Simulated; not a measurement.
## K2MgS2 (model structure): convergence and level of theory in optics

How far do the settings move the optical read-outs of K2MgS2 (model structure)? The structure is a model built here, which may or may not match a known phase. It was built so: All Ni replaced by Mg and O replaced by S in the I4/mmm structure of K2NiO2.

Main program and level: unnamed code; DFT, PBE, plane-wave PAW, default files, scalar-relativistic, independent-particle optical response without local fields.

### 1. Starting point

The structure is tetragonal, space group I4/mmm (No. 139). The conventional cell has a = 4.463 Å, b = 4.463 Å, c = 14.497 Å, α = 90.00°, β = 90.00°, γ = 90.00°. Nearest to K lie 5 S at 3.06 to 3.18 Å. Nearest to S lie 1 Mg at 1.90 Å and 5 K at 3.06 to 3.18 Å. Nearest to Mg lie 2 S at 1.90 Å. All Ni replaced by Mg and O replaced by S in the I4/mmm structure of K2NiO2. Farther neighbours and most contacts between anions are not listed.

### 2. Relaxation

Spectra hang on bond lengths, so the cell is first brought to its minimum.

This step: DFT, PBE, plane-wave PAW, default files, scalar-relativistic, relaxation.

The input, input.yaml:

```yaml
crystal:
  lattice:
    - [-2.23166012, 2.23166012, 7.24826586]
    - [2.23166012, -2.23166012, 7.24826586]
    - [2.23166012, 2.23166012, -7.24826586]
  atoms:
    - { symbol: K, position: [0.3426, 0.3426, 0.0] }
    - { symbol: K, position: [0.6574, 0.6574, 0.0] }
    - { symbol: S, position: [0.1314, 0.1314, 0.0] }
    - { symbol: S, position: [0.8686, 0.8686, 0.0] }
    - { symbol: Mg, position: [0.0, 0.0, 0.0] }
kpoints:
  mp_grid: { grid: [7, 7, 7] }
scf:
  occupations: { method: fermi_dirac, width: 0.05 }
hamiltonian:
  xc: pbe
  pseudopotentials: { kind: paw }
output:
  forces: true
  stress: true
relax:
  f_tol: 0.02
  max_steps: 50
  cell: {}
```

On the command line:

```bash
$ dft run input.yaml --threads 4 --pin off --max-ram 8192MiB --backend cpu --events-out ev --progress --plain --runs-dir out
```

Numbers of over 12 decimals in the logs are rounded to 6 here.

Output:

```text
[...]
cell:  # Å, volume = 174.0860 Å³
    - [-2.291758, 2.291758, 8.286405]
    - [2.291758, -2.291758, 8.286405]
    - [2.291758, 2.291758, -8.286405]
  atoms:
    - { symbol: K, position: [0.331350, 0.331350, 0] }
    - { symbol: K, position: [0.668650, 0.668650, 0] }
    - { symbol: S, position: [0.136301, 0.136301, 0] }
    - { symbol: S, position: [0.863699, 0.863699, 0] }
    - { symbol: Mg, position: [0, 0, 0] }
[key lines of the parts left out:]
SCF converged after 5 iterations
Free energy (F): -6808.665322 eV
Fermi energy:    2.611167 eV
P = ⅓ Tr σ = 0.0015 GPa (0.015 kbar)
```

Wall time 15 s (4 threads of AMD EPYC 7R43, shared host); peak memory 0.57 GiB; 51 s of CPU time.

Relaxation path:

```
step  energy less that of the first step (eV)  largest force component (eV/Å)  pressure (GPa)  volume (Å³)
   1                                   0.0000                          7.4775           13.05       144.39
   2                                  -2.0464                          1.0379            3.91       154.34
   3                                  -2.3022                          0.4297            1.57       165.58
   4                                  -2.3630                          0.1028            0.25       173.06
   5                                  -2.3660                          0.0135            0.01       174.09
   6                                  -2.3662                          0.0030           -0.01       173.97
  7*                                  -2.3693                          0.0040            0.02       173.97
   8                                  -2.3693                          0.0209            0.00       174.25
   9                                  -2.3694                          0.0005            0.00       174.09
 10*                                  -2.3694                          0.0004            0.00       174.09
```

Relaxation steps marked * repeat the geometry before them on a plane-wave basis chosen anew for their cell, so energy and pressure can jump there.

Forces are held to the 16 operations that the run works with; a distortion that breaks them can't arise in this run.

```csv
cell as run,before,after,change
a (Å),7.906,8.898,+12.5 %
b (Å),7.906,8.898,+12.5 %
c (Å),7.906,8.898,+12.5 %
α (°),147.21,150.15,+2.0 %
β (°),147.21,150.15,+2.0 %
γ (°),47.06,42.72,-9.2 %
volume (Å³/atom),28.88,34.82,+20.6 %
```

The atoms that moved most (Å, as changes of fractional coordinates times the final cell):

```
atom     dx     dy      dz  length
  K2  0.000  0.000   0.186   0.186
  K1  0.000  0.000  -0.186   0.186
  S3  0.000  0.000   0.081   0.081
  S4  0.000  0.000  -0.081   0.081
```

The relaxed structure:

```cif
data_structure
_symmetry_space_group_name_H-M 'P 1'
_symmetry_Int_Tables_number 1
_cell_length_a 8.8977
_cell_length_b 8.8977
_cell_length_c 8.8977
_cell_angle_alpha 150.148
_cell_angle_beta 150.148
_cell_angle_gamma 42.724
_cell_volume 174.09
loop_
_atom_site_label
_atom_site_type_symbol
_atom_site_fract_x
_atom_site_fract_y
_atom_site_fract_z
_atom_site_occupancy
K1 K 0.33135 0.33135 0.00000 1
K2 K 0.66865 0.66865 0.00000 1
S3 S 0.13630 0.13630 0.00000 1
S4 S 0.86370 0.86370 0.00000 1
Mg5 Mg 0.00000 0.00000 0.00000 1
```

The relaxation ends with a largest force component of 4.5e-4 eV/Å and a pressure of 0.00 GPa.

### 3. Spectrum

With the density converged, the vertical transitions are summed over the zone.

This step: DFT, PBE, plane-wave PAW, default files, scalar-relativistic, independent-particle optical response without local fields.

The input, input.yaml:

```yaml
crystal:
  lattice:
    - [-2.2917583312, 2.2917583312, 8.2864050954]
    - [2.2917583312, -2.2917583312, 8.2864050954]
    - [2.2917583312, 2.2917583312, -8.2864050954]
  atoms:
    - { symbol: K, position: [0.3313500401, 0.3313500401, 0.0] }
    - { symbol: K, position: [0.6686499599, 0.6686499599, 0.0] }
    - { symbol: S, position: [0.1363014474, 0.1363014474, 0.0] }
    - { symbol: S, position: [0.8636985526, 0.8636985526, 0.0] }
    - { symbol: Mg, position: [0.0, 0.0, 0.0] }
kpoints:
  mp_grid: { grid: [7, 7, 7] }
scf:
  occupations: { method: fixed }
hamiltonian:
  xc: pbe
  pseudopotentials: { kind: paw }
output:
  optics:
    e_range: [0, 22]
    de: 0.05
    sigma: 0.1
    nscf_kmesh: { grid: [10, 10, 10] }
    bands: { spectra_wanted_up_to: 22 }
```

Output:

```text
[...]
Crystal: 5 atoms, lattice volume = 174.086 Å³
Basis set: ecut = 420 eV, 3395 PW (Γ), FFT grids on a1+a3, a2+a3, a3
Bands: 25, of which v1, the nominal top of the filled ones, is band 20 counted from 1 (19 counted from 0)
[...]
k-points: 40 of 343
[...]
SCF 1 converged in 10 iterations: F = -6808.665409 eV  dr2 = 8.73e-12
[...]
SCF converged after 10 iterations
Free energy (F): -6808.665409 eV
[...]
Fermi energy:    1.740938 eV
[...]
(head of the table of spectra)
# eps_inf(xx yy zz) = 3.512786 3.512786 4.292386
# eps_inf_bands = all
# eps_inf_summed_bands(xx yy zz) = 3.502895 3.502895 4.282983
# eps_inf_completed(xx yy zz) = 3.512786 3.512786 4.292386
# k_sum = mesh_cells
# eps2_relative_error = 0.0020
# eps_inf_relative_error = 0.0040
# f_sum_n_eff(xx yy zz) = 26.545918 26.545918 26.728252 of n_electrons = 40.000000
# f_sum_n_eff_momentum_only(xx yy zz) = 30.262987 30.262987 30.333507
# n_bands = 102
# n_bands_set_by = photon_energy
# valid_up_to_ev = 30.096313
# evaluated_top_ev = 107.400000
# all_electron_strengths = true
# band_completion = completed
# lanczos_steps = 4
# wanted_up_to_ev = 22.000000
# change_inside_cells = 0.0000 (estimated)
```

The job ended after 77 s (4 threads; peak memory 3.3 GiB).

Numbers from this step:

```
electronic dielectric constant ε∞, mean over x, y and z (by symmetry where fewer were run)                                                          : 3.773
absorption onset, first axis (α over 10⁴ cm⁻¹, or the direct gap if that lies higher)                                                               : 1.711 eV
main peak of Im epsilon, first axis                                                                                                                 : 6.837 eV
photocurrent from vertical transitions in a film 500 nm thick on a perfect mirror (two passes), AM1.5G, no front reflection, all carriers collected : 22.57 mA/cm²
least direct gap on the mesh                                                                                                                        : 1.609 eV
bands summed                                                                                                                                        : 102
spectra valid up to                                                                                                                                 : 30.10 eV
program's estimate of the k-sum error in Im epsilon                                                                                                 : 0.2 %
electrons in the f-sum                                                                                                                              : 26.55
```

The Im ε has structure finer than the step of the table below, so its rows give means over 1 eV, whole bins alone (the curve runs from 0 to 22 eV). Peaks (eV: height): E ∥ x or y 2.5: 1.59, 4.9: 3.56, 5.9: 3.30, 6.8: 5.44, 20.9: 1.56; E ∥ z 3.8: 7.85, 4.5: 5.46, 6.0: 4.88, 7.8: 3.27, 11.5: 1.78, 20.9: 1.57.

The Im ε by photon energy; means over each step:

| photon energy (eV) | E ∥ x or y | E ∥ z |
| --- | --- | --- |
| 1 | 1.7e-5 | 0 |
| 2 | 0.899 | 0.0919 |
| 3 | 0.985 | 2.76 |
| 4 | 0.979 | 5.83 |
| 5 | 2.81 | 3.83 |
| 6 | 2.83 | 3.62 |
| 7 | 4.04 | 1.87 |
| 8 | 2.88 | 2.11 |
| 9 | 2.59 | 1.09 |
| 10 | 1.03 | 0.825 |
| 11 | 0.582 | 1.23 |
| 12 | 0.862 | 1.05 |
| 13 | 0.520 | 0.546 |
| 14 | 0.613 | 0.386 |
| 15 | 0.254 | 0.481 |
| 16 | 0.246 | 0.252 |
| 17 | 0.322 | 0.304 |
| 18 | 0.518 | 0.543 |
| 19 | 0.556 | 0.664 |
| 20 | 0.797 | 0.872 |
| 21 | 1.35 | 1.24 |

### 4. Sum at the mesh points, 10×10×10

Without k·p interpolation the sum runs over the mesh points alone, as most programs do it; it is cheaper and noisier.

input.yaml, as its differences from that of step 3:

```diff
@@ -24,2 +24,3 @@
     nscf_kmesh: { grid: [10, 10, 10] }
+    kdotp_interpolation: "off"
     bands: { spectra_wanted_up_to: 22 }
```

Output:

```text
[...]
Crystal: 5 atoms, lattice volume = 174.086 Å³
Basis set: ecut = 420 eV, 3395 PW (Γ), FFT grids on a1+a3, a2+a3, a3
Bands: 25, of which v1, the nominal top of the filled ones, is band 20 counted from 1 (19 counted from 0)
[...]
k-points: 40 of 343
[...]
SCF 1 converged in 10 iterations: F = -6808.665409 eV  dr2 = 8.73e-12
[...]
SCF converged after 10 iterations
Free energy (F): -6808.665409 eV
[...]
Fermi energy:    1.740938 eV
[...]
(head of the table of spectra)
# eps_inf(xx yy zz) = 3.513292 3.513292 4.292386
# eps_inf_bands = all
# eps_inf_summed_bands(xx yy zz) = 3.503484 3.503484 4.283050
# eps_inf_completed(xx yy zz) = 3.513292 3.513292 4.292386
# k_sum = mesh_points (output.optics.kdotp_interpolation: off)
# eps_inf_relative_error = 0.0003
# f_sum_n_eff(xx yy zz) = 26.545792 26.545792 26.727613 of n_electrons = 40.000000
# f_sum_n_eff_momentum_only(xx yy zz) = 30.261471 30.261471 30.333394
# n_bands = 102
# n_bands_set_by = photon_energy
# valid_up_to_ev = 30.159415
# evaluated_top_ev = 107.100000
# all_electron_strengths = true
# band_completion = completed
# lanczos_steps = 5
# wanted_up_to_ev = 22.000000
```

Wall time 35 s (4 threads); peak memory 1.6 GiB; 2.2 min of CPU time.

Read-outs, printed or worked out from the files:

```
spectra valid up to : 30.16 eV
```

The sum runs over mesh points 0.19 Å⁻¹ apart with no interpolation, so peaks are partly noise of the mesh and static values carry its error.

The Im ε, E ∥ x or y has structure finer than the step of the table below, so its rows give means over 0.5 eV, whole bins alone (the curve runs from 0 to 22 eV). Peaks (eV: height): base run 2.45: 1.59, 4.90: 3.56, 5.90: 3.30, 6.85: 5.44, 20.85: 1.56; sum at the mesh points, 10×10×10 2.45: 1.66, 4.90: 3.65, 6.85: 5.40, 8.70: 3.64, 20.75: 1.65.

The runs together, line E ∥ x or y. The Im ε, E ∥ x or y by photon energy; means over each step:

```
photon energy (eV)  base run  sum at the mesh points, 10×10×10
               1.0         0                                 0
               1.5    0.0500                            0.0714
               2.0     0.997                             0.974
               2.5      1.48                              1.47
               3.0      1.02                              1.05
               3.5     0.603                             0.589
               4.0     0.993                             0.980
               4.5      1.53                              1.53
               5.0      3.26                              3.22
               5.5      2.97                              3.05
               6.0      2.88                              2.89
               6.5      3.20                              3.13
               7.0      4.40                              4.44
               7.5      3.15                              3.16
               8.0      2.79                              2.76
               8.5      3.12                              3.18
               9.0      2.71                              2.64
               9.5      1.61                              1.62
              10.0     0.969                             0.971
              10.5     0.639                             0.646
              11.0     0.564                             0.548
              11.5     0.633                             0.644
              12.0     0.973                             0.976
              12.5     0.742                             0.736
              13.0     0.482                             0.493
              13.5     0.508                             0.509
              14.0     0.744                             0.735
              14.5     0.370                             0.365
              15.0     0.238                             0.240
              15.5     0.215                             0.221
              16.0     0.246                             0.247
              16.5     0.300                             0.293
              17.0     0.302                             0.311
              17.5     0.383                             0.373
              18.0     0.610                             0.617
              18.5     0.455                             0.457
              19.0     0.611                             0.607
              19.5     0.552                             0.549
              20.0     0.792                             0.800
              20.5      1.17                              1.17
              21.0      1.47                              1.47
              21.5      1.14                              1.15
```

ε∞ stays at 3.77 and the least direct gap stays at 1.61 eV, in 46 % of the base run's time.

### 5. Norm-conserving files

Norm-conserving potentials need a higher cutoff and treat the core region otherwise than PAW, so they check the potentials.

This step: DFT, PBE, plane waves, norm-conserving files, scalar-relativistic, independent-particle optical response without local fields.

input.yaml, as its differences from that of step 4:

```diff
@@ -17,3 +17,3 @@
   xc: pbe
-  pseudopotentials: { kind: paw }
+  pseudopotentials: { kind: nc }
 output:
@@ -24,3 +24,2 @@
     nscf_kmesh: { grid: [10, 10, 10] }
-    kdotp_interpolation: "off"
     bands: { spectra_wanted_up_to: 22 }
```

Output:

```text
[...]
Crystal: 5 atoms, lattice volume = 174.086 Å³
Basis set: ecut = 1142.878222 eV, 15317 PW (Γ), FFT grids on a1+a3, a2+a3, a3
Bands: 25, of which v1, the nominal top of the filled ones, is band 20 counted from 1 (19 counted from 0)
[...]
k-points: 40 of 343
[...]
SCF 1 converged in 9 iterations: F = -3758.434387 eV  dr2 = 2.72e-8
[...]
SCF converged after 9 iterations
Free energy (F): -3758.434387 eV
[...]
Fermi energy:    1.777428 eV
[...]
(head of the table of spectra)
# eps_inf(xx yy zz) = 3.517113 3.517113 4.297588
# eps_inf_bands = all
# eps_inf_summed_bands(xx yy zz) = 3.508364 3.508364 4.289342
# eps_inf_completed(xx yy zz) = 3.517113 3.517113 4.297588
# k_sum = mesh_cells
# eps2_relative_error = 0.0021
# eps_inf_relative_error = 0.0040
# f_sum_n_eff(xx yy zz) = 26.965701 26.965701 27.131119 of n_electrons = 40.000000
# f_sum_n_eff_momentum_only(xx yy zz) = 37.675054 37.675054 37.750721
# n_bands = 102
# n_bands_set_by = photon_energy
# valid_up_to_ev = 30.105860
# evaluated_top_ev = 107.450000
# band_completion = completed
# lanczos_steps = 6
# wanted_up_to_ev = 22.000000
# change_inside_cells = 0.0000 (estimated)
```

Run time: 7.1 min. Hardware: 4 threads; peak memory 6.1 GiB.

This step gave:

```
electronic dielectric constant ε∞, mean over x, y and z (by symmetry where fewer were run)                                                          : 3.777
absorption onset, first axis (α over 10⁴ cm⁻¹, or the direct gap if that lies higher)                                                               : 1.713 eV
main peak of Im epsilon, first axis                                                                                                                 : 6.840 eV
photocurrent from vertical transitions in a film 500 nm thick on a perfect mirror (two passes), AM1.5G, no front reflection, all carriers collected : 22.52 mA/cm²
least direct gap on the mesh                                                                                                                        : 1.611 eV
spectra valid up to                                                                                                                                 : 30.11 eV
program's estimate of the k-sum error in Im epsilon                                                                                                 : 0.21 %
electrons in the f-sum                                                                                                                              : 26.97
```

The Im ε, E ∥ x or y has structure finer than the step of the table below, so its rows give means over 0.5 eV, whole bins alone (the curve runs from 0 to 22 eV). Peaks (eV: height): base run 2.45: 1.59, 4.90: 3.56, 5.90: 3.30, 6.85: 5.44, 20.85: 1.56; norm-conserving files 2.45: 1.58, 4.90: 3.56, 5.90: 3.30, 6.85: 5.44, 20.85: 1.60.

The runs together, line E ∥ x or y. Im ε, E ∥ x or y against photon energy; means over each step:

```
photon energy (eV)  base run  norm-conserving files
               1.0         0                      0
               1.5    0.0500                 0.0487
               2.0     0.997                  0.991
               2.5      1.48                   1.48
               3.0      1.02                   1.01
               3.5     0.603                  0.599
               4.0     0.993                  0.990
               4.5      1.53                   1.51
               5.0      3.26                   3.26
               5.5      2.97                   2.97
               6.0      2.88                   2.88
               6.5      3.20                   3.19
               7.0      4.40                   4.41
               7.5      3.15                   3.16
               8.0      2.79                   2.80
               8.5      3.12                   3.13
               9.0      2.71                   2.72
               9.5      1.61                   1.62
              10.0     0.969                  0.975
              10.5     0.639                  0.645
              11.0     0.564                  0.569
              11.5     0.633                  0.636
              12.0     0.973                  0.981
              12.5     0.742                  0.755
              13.0     0.482                  0.492
              13.5     0.508                  0.515
              14.0     0.744                  0.756
              14.5     0.370                  0.378
              15.0     0.238                  0.243
              15.5     0.215                  0.219
              16.0     0.246                  0.251
              16.5     0.300                  0.306
              17.0     0.302                  0.308
              17.5     0.383                  0.388
              18.0     0.610                  0.619
              18.5     0.455                  0.463
              19.0     0.611                  0.620
              19.5     0.552                  0.563
              20.0     0.792                  0.807
              20.5      1.17                   1.20
              21.0      1.47                   1.51
              21.5      1.14                   1.18
```

ε∞ hardly moves (3.773 to 3.777), the least direct gap stays at 1.61 eV, the onset stays at 1.71 eV and the main peak stays at 6.84 eV, at 5.6 times the base run's time.

[end of part 1 of 2]

[Logs are printed without paths, hosts, clocks, repeated set-up lines and the standing remarks that a program may print on its own settings, such as how far it seeks lower states.]

[Hosts, paths, dates, database ids (printed as entryN), source tags and the programs' standing remarks are cut or masked in the printed files.]
